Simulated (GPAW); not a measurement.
**SnS2 (Berndtite-2T): what the settings do to the optical spectrum**

How far do the settings move the optical read-outs of SnS2 (Berndtite-2T)? The cell comes from an older database entry, whose edges can differ from later determinations, mostly by under a per cent.

Calculated with GPAW 26.7.0; DFT, PBE, plane-wave PAW (GPAW data sets), scalar-relativistic, RPA, optical limit.

The database entry behind the starting cell differs from later determinations by our own check (c about 0.5 % short), so it need not match the best structure at ambient conditions.

## Step 1: The starting structure

It takes space group P-3m1 (No. 164, trigonal). Conventional cell: a = 3.639 Å, b = 3.639 Å, c = 5.868 Å, α = 90.00°, β = 90.00°, γ = 120.00°. Nearest to Sn lie 6 S at 2.56 Å. S has 3 Sn at 2.56 Å nearest. Farther neighbours and most contacts between anions are not listed.

## Step 2: Ground state

First the ground state: is it a metal or has it a gap?

This step: DFT, PBE, plane-wave PAW (GPAW data sets), scalar-relativistic, ground state (GPAW 26.7.0).

Input file gs.py:

```python
from ase import Atoms
from ase.dft.bandgap import bandgap
from gpaw import GPAW, PW, FermiDirac

atoms = Atoms(['Sn', 'S', 'S'],
              cell=[[3.639000000016, 0.000000000000, 0.000000000000],
                    [-1.819500000008, 3.151466444386, 0.000000000000],
                    [0.000000000000, 0.000000000000, 5.868000000000]],
              scaled_positions=[[0.000000000000, 0.000000000000, 0.000000000000],
                                [0.666666666667, 0.333333333333, 0.750000000000],
                                [0.333333333333, 0.666666666667, 0.250000000000]],
              pbc=[True, True, True])
atoms.calc = GPAW(mode=PW(500), xc='PBE', kpts={'size': (7, 7, 4), 'gamma': True},
                  occupations=FermiDirac(0.05), maxiter=150, txt='gs.txt')
print('energy (eV)', atoms.get_potential_energy())
print('Fermi level (eV)', atoms.calc.get_fermi_level())
print('valence electrons', atoms.calc.get_number_of_electrons())
print('gap (eV)', bandgap(atoms.calc, output=None)[0])
print('direct gap (eV)', bandgap(atoms.calc, direct=True, output=None)[0])
atoms.calc.write('gs.gpw')
```

On the command line:

```sh
$ OMP_NUM_THREADS=1 python gs.py
```

Numbers of over 12 decimals in the logs are rounded to 6 here.

Output:

```text
__  _  _
 | _ |_)|_||  |
 |__||  | ||/\| - 26.7.0

Versions:
  Python: 3.12.14
  ASE:    3.29.0
  Numpy:  2.5.5
  Scipy:  1.18.1
  Libxc:  7.0.0

Input parameters:
  mode=PW(ecut=500.0),
  kpts=MonkhorstPack(size=(7, 7, 4), gamma=True),
  maxiter=150,
  occupations=Occupations(name='fermi-dirac', width=0.05, fixmagmom=False),
  xc=XC(name='PBE')

Diagonalizing LCAO Hamiltonian
Converting LCAO to pw mode

            S

[...]
|         15 |        10.215 |     0.000 |
|         16 |        10.215 |     0.000 |

Gap: 1.469 eV
Transition (v -> c):
  (s=0, k=0, n=12, [0.00, 0.00, 0.00]) -> (s=0, k=18, n=13, [0.43, 0.00, -0.25])
Direct/indirect transitions are different
Direct gap: 1.939 eV
Transition at: (s=0, k=18, n=12, [0.43, 0.00, -0.25])

--- standard output ---
energy (eV) -13.325814
Fermi level (eV) 5.521702
valence electrons 26.0
gap (eV) 1.468635
direct gap (eV) 1.939460
[key lines of the parts left out:]
Converged in 9 steps
Free energy:     -13.325814
dipole moment: (-6.043604, -10.467828, -19.490995)  # |e|*Ang
```

Wall time 18 s (1 thread of Arm Neoverse N1, shared host); peak memory 0.16 GiB.

Numbers from this step:

| Item | Value |
| --- | --- |
| energy | -13.33 eV |
| Fermi energy | 5.522 eV |
| gap on the k-mesh | 1.469 eV |
| direct gap on the mesh | 1.939 eV |
| electrons | 26 |

There is a gap, 1.47 eV on this mesh (points off the mesh can give less), so no carriers' term is needed.

## Step 3: Bands for the response

At the fixed density, many empty bands are solved on the mesh of the response, since the spectrum sums over them.

This step: DFT, PBE, plane-wave PAW (GPAW data sets), scalar-relativistic, bands at fixed density (GPAW 26.7.0).

Input file nscf.py:

```python
from ase.dft.bandgap import bandgap
from gpaw import GPAW, FermiDirac

calc = GPAW('gs.gpw').fixed_density(kpts={'size': (10, 10, 6), 'gamma': True}, nbands=52, convergence={'bands': 46},
                                    occupations=FermiDirac(0.001), txt='nscf.txt')
print('gap (eV)', bandgap(calc, output=None)[0])
print('direct gap (eV)', bandgap(calc, direct=True, output=None)[0])
print('top band over the Fermi level (eV)', min(calc.get_eigenvalues(kpt=k)[45] for k in range(len(calc.get_ibz_k_points()))) - calc.get_fermi_level())
calc.write('full.gpw', mode='all')
```

On the command line:

```sh
$ OMP_NUM_THREADS=1 python nscf.py
```

Output:

```text
Diagonalizing LCAO Hamiltonian
Converting LCAO to pw mode
convergence criteria:
- Maximum integral of absolute [eigenst]ate change: 4e-08 eV^2 / valence electron
maximum number of iterations: 150

SCF iterations
|iter     |      energy | eigst |  dens |
|iter:   1||             | +3.62 |       |
|iter:   2||             | +2.30 |       |
|iter:   3||             | +1.35 |       |
[...]
|iter:  12||             | -6.92 |       |
|iter:  13||             | -7.39 |       |
|iter:  14||             | -7.86c|       |
SCF steps: 14
  __  _  _
 | _ |_)|_||  |
 |__||  | ||/\| - 26.7.0

Versions:
  Python: 3.12.14
  ASE:    3.29.0
  Numpy:  2.5.5
  Scipy:  1.18.1
  Libxc:  7.0.0

Input parameters:
  mode=PW(ecut=500.0),
  convergence={'bands': 46},
  gpts=array([20, 20, 32]),
  kpts=MonkhorstPack(size=(10, 10, 6), gamma=True),
  maxiter=150,
  nbands=52,
  occupations=Occupations(name='fermi-dirac', width=0.001, fixmagmom=False),
  parallel={},
  xc=XC(name='PBE')

--- standard output ---
gap (eV) 1.444209
direct gap (eV) 1.971524
top band over the Fermi level (eV) 28.245418
```

Elapsed: 3.1 min, on 1 thread; peak memory 0.28 GiB.

Read-outs, printed or worked out from the files:

| Property | Result |
| --- | --- |
| gap on the k-mesh | 1.444 eV |
| direct gap on the mesh | 1.972 eV |

## Step 4: Dielectric function, RPA

Local fields let the induced charge screen the field inside the cell, which as a rule lowers ε, most along directions where the density is uneven.

This step: DFT, PBE, plane-wave PAW (GPAW data sets), scalar-relativistic, RPA, optical limit (GPAW 26.7.0).

Input file df.py:

```python
from gpaw.response.df import DielectricFunction

df = DielectricFunction('full.gpw', frequencies={'type': 'nonlinear', 'domega0': 0.03, 'omega2': 8},
                        ecut=60,
                        eta=0.1,
                        nbands=46,
                        txt='df.txt')
for direction in ['x', 'z']:
    df.get_dielectric_function(xc='RPA', direction=direction, filename=f'df_{direction}.csv')
```

On the command line:

```sh
$ OMP_NUM_THREADS=1 python df.py
```

Output:

```text
Using integrator: PointIntegrator
NonLinearFrequencyDescriptor(from 0.000 to 52.232 eV, 471 points)
Nonperiodic BCs:  [False False False]
Using integrator: PointIntegrator
NonLinearFrequencyDescriptor(from 0.000 to 52.232 eV, 471 points)
Nonperiodic BCs:  [False False False]

Calculating chi0 body with:
    Ground state adapter containing:
    Number of spins: 1
    Number of kpoints: 600
    Number of irreducible kpoints: 72
    Number of completely occupied states: 13
    Number of partially occupied states: 13

    Linear response parametrization:
    q_c: [0.0, 0.0, 0.0]
[...]
Calculating chi0 optical extensions with:
    Ground state adapter containing:
    Number of spins: 1
    Number of kpoints: 600
    Number of irreducible kpoints: 72
    Number of completely occupied states: 13
    Number of partially occupied states: 13

    Linear response parametrization:
    Number of frequency points: 471
    Planewave cutoff: 60.0
    Number of bands: 46
    Number of planewaves: 67
    Broadening (eta): 0.1
Integrating chi0 head and wings.

Symmetries of q_c:
    Direct symmetries (Uq -> q): 12
    Indirect symmetries (TUq -> q): 0
In total 12 allowed symmetries.

72 groups of equivalent kpoints. 88.0% reduction.

Integral kind: spectral function wings
```

Elapsed: 30 s, on 1 thread; peak memory 0.33 GiB.

This step gave:

- electronic dielectric constant ε∞, mean over x, y and z (by symmetry where fewer were run): 7.226
- main peak of Im epsilon, first axis: 4.944 eV

The Im ε has structure finer than the step of the table below, so its rows give means over 1 eV, whole bins alone (the curve runs from 0 to 21.9 eV). Peaks (eV: height): E ∥ x 4.1: 11.5, 4.9: 14.1, 5.8: 12.9, 6.4: 8.91; E ∥ z 2.4: 6.22, 6.0: 6.05, 6.5: 5.06, 10.1: 6.44, 11.8: 4.18.

Values under the direct gap are tails of Lorentzian lines. Table of Im ε by photon energy; means over each step:

| photon energy (eV) | E ∥ x | E ∥ z |
| --- | --- | --- |
| 1 | 0.0919 | 0.0991 |
| 2 | 1.03 | 2.50 |
| 3 | 3.64 | 3.73 |
| 4 | 9.32 | 1.17 |
| 5 | 11.4 | 2.12 |
| 6 | 10.1 | 5.08 |
| 7 | 6.54 | 4.55 |
| 8 | 3.71 | 3.75 |
| 9 | 3.53 | 4.21 |
| 10 | 2.72 | 5.89 |
| 11 | 1.86 | 4.25 |
| 12 | 1.36 | 3.44 |
| 13 | 1.07 | 2.12 |
| 14 | 0.958 | 1.28 |
| 15 | 0.817 | 0.864 |
| 16 | 0.603 | 0.725 |
| 17 | 0.492 | 0.637 |
| 18 | 0.378 | 0.496 |
| 19 | 0.365 | 0.350 |
| 20 | 0.385 | 0.299 |
| 21 | 0.308 | 0.223 |

## Step 5: ALDA kernel

The adiabatic LDA kernel adds short-range exchange and correlation to the response; in crystals it binds no excitons.

This step: DFT, PBE, plane-wave PAW (GPAW data sets), scalar-relativistic, linear-response TDDFT with the ALDA kernel, optical limit (GPAW 26.7.0).

df.py, as its differences from that of step 4:

```diff
@@ -8,2 +8,2 @@
 for direction in ['x', 'z']:
-    df.get_dielectric_function(xc='RPA', direction=direction, filename=f'df_{direction}.csv')
+    df.get_dielectric_function(xc='ALDA', direction=direction, filename=f'df_{direction}.csv')
```

On the command line:

```sh
$ OMP_NUM_THREADS=1 python df.py
```

Output:

```text
Using integrator: PointIntegrator
NonLinearFrequencyDescriptor(from 0.000 to 52.232 eV, 471 points)
Nonperiodic BCs:  [False False False]
Using integrator: PointIntegrator
NonLinearFrequencyDescriptor(from 0.000 to 52.232 eV, 471 points)
Nonperiodic BCs:  [False False False]

Calculating chi0 body with:
    Ground state adapter containing:
    Number of spins: 1
    Number of kpoints: 600
    Number of irreducible kpoints: 72
    Number of completely occupied states: 13
    Number of partially occupied states: 13

    Linear response parametrization:
    q_c: [0.0, 0.0, 0.0]
[...]
Calculating chi0 optical extensions with:
    Ground state adapter containing:
    Number of spins: 1
    Number of kpoints: 600
    Number of irreducible kpoints: 72
    Number of completely occupied states: 13
    Number of partially occupied states: 13

    Linear response parametrization:
    Number of frequency points: 471
    Planewave cutoff: 60.0
    Number of bands: 46
    Number of planewaves: 67
    Broadening (eta): 0.1
Integrating chi0 head and wings.

Symmetries of q_c:
    Direct symmetries (Uq -> q): 12
    Indirect symmetries (TUq -> q): 0
In total 12 allowed symmetries.

72 groups of equivalent kpoints. 88.0% reduction.

Integral kind: spectral function wings
```

Wall time 39 s (1 thread); peak memory 0.83 GiB.

This step gave:

```
electronic dielectric constant ε∞, mean over x, y and z (by symmetry where fewer were run) : 7.568
main peak of Im epsilon, first axis                                                        : 4.928 eV
```

The runs together, line E ∥ x. Im ε, E ∥ x against photon energy; read off at these points:

| photon energy (eV) | base run | ALDA kernel |
| --- | --- | --- |
| 0.00 | 0 | 0 |
| 0.50 | 0.0364 | 0.0388 |
| 1.00 | 0.0845 | 0.0900 |
| 1.50 | 0.181 | 0.192 |
| 2.00 | 0.997 | 1.02 |
| 2.50 | 2.50 | 2.59 |
| 3.00 | 4.39 | 4.65 |
| 3.50 | 3.94 | 4.39 |
| 4.00 | 11.2 | 12.9 |
| 4.11 | 11.5 | 13.1 |
| 4.50 | 10.4 | 11.4 |
| 4.93 | 14.0 | 15.3 |
| 5.00 | 13.5 | 14.3 |
| 5.50 | 12.0 | 12.8 |
| 5.82 | 12.9 | 13.1 |
| 6.00 | 9.53 | 9.52 |
| 6.50 | 8.79 | 8.99 |
| 7.00 | 5.82 | 5.55 |
| 7.50 | 4.86 | 4.42 |
| 8.00 | 3.58 | 3.39 |
| 8.50 | 2.86 | 2.98 |
| 9.00 | 4.13 | 4.34 |
| 9.50 | 3.35 | 3.56 |
| 10.00 | 2.85 | 2.86 |
| 10.50 | 2.19 | 2.18 |
| 11.00 | 1.77 | 1.78 |
| 11.50 | 1.84 | 1.84 |
| 12.00 | 1.30 | 1.31 |
| 12.50 | 1.06 | 1.08 |
| 13.00 | 1.15 | 1.15 |
| 13.50 | 0.962 | 0.991 |
| 14.00 | 0.944 | 0.989 |
| 14.50 | 0.957 | 0.962 |
| 15.00 | 0.809 | 0.783 |
| 15.50 | 0.686 | 0.655 |
| 16.00 | 0.635 | 0.615 |
| 16.50 | 0.526 | 0.512 |
| 17.00 | 0.514 | 0.496 |
| 17.50 | 0.417 | 0.413 |
| 18.00 | 0.361 | 0.371 |
| 18.50 | 0.378 | 0.408 |
| 19.00 | 0.378 | 0.396 |
| 19.50 | 0.348 | 0.338 |
| 20.00 | 0.409 | 0.384 |
| 20.50 | 0.373 | 0.316 |
| 21.00 | 0.294 | 0.250 |
| 21.50 | 0.276 | 0.239 |

ε∞ goes from 7.23 to 7.57 and the main peak goes from 4.94 to 4.93 eV, at about the same cost with the bands' step included (this step alone took 39 s, against 30 s).

## Step 6: What came out

```
electronic dielectric constant ε∞, mean over x, y and z (by symmetry where fewer were run) (RPA) : 7.23
main peak of Im epsilon, first axis                                                              : 4.94 eV
```

What this shows: ε∞ moves in “ALDA kernel” (+5 %). On the mesh the gap is 1.44 eV and the least direct gap 1.97 eV, so on this mesh the band edges lie at different points. In the base spectrum excitons and phonon-assisted transitions are missing; PBE gaps are as a rule too small, which pulls the onset down and ε∞ up. Spin-orbit coupling is left out although heavy atoms are present. The sum runs over mesh points, so small or evenly spaced maxima can still be ripples of the mesh. The mesh misses the corner K of the hexagonal zone, so gaps read from it can be too wide where band edges lie there.

[Machine, clock and banner lines and Python warnings are left out of the logs.]

[Logs are printed without paths, hosts, clocks, repeated set-up lines and the standing remarks that a program may print on its own settings, such as how far it seeks lower states.]

[Hosts, paths, dates, database ids (printed as entryN), source tags and the programs' standing remarks are cut or masked in the printed files.]
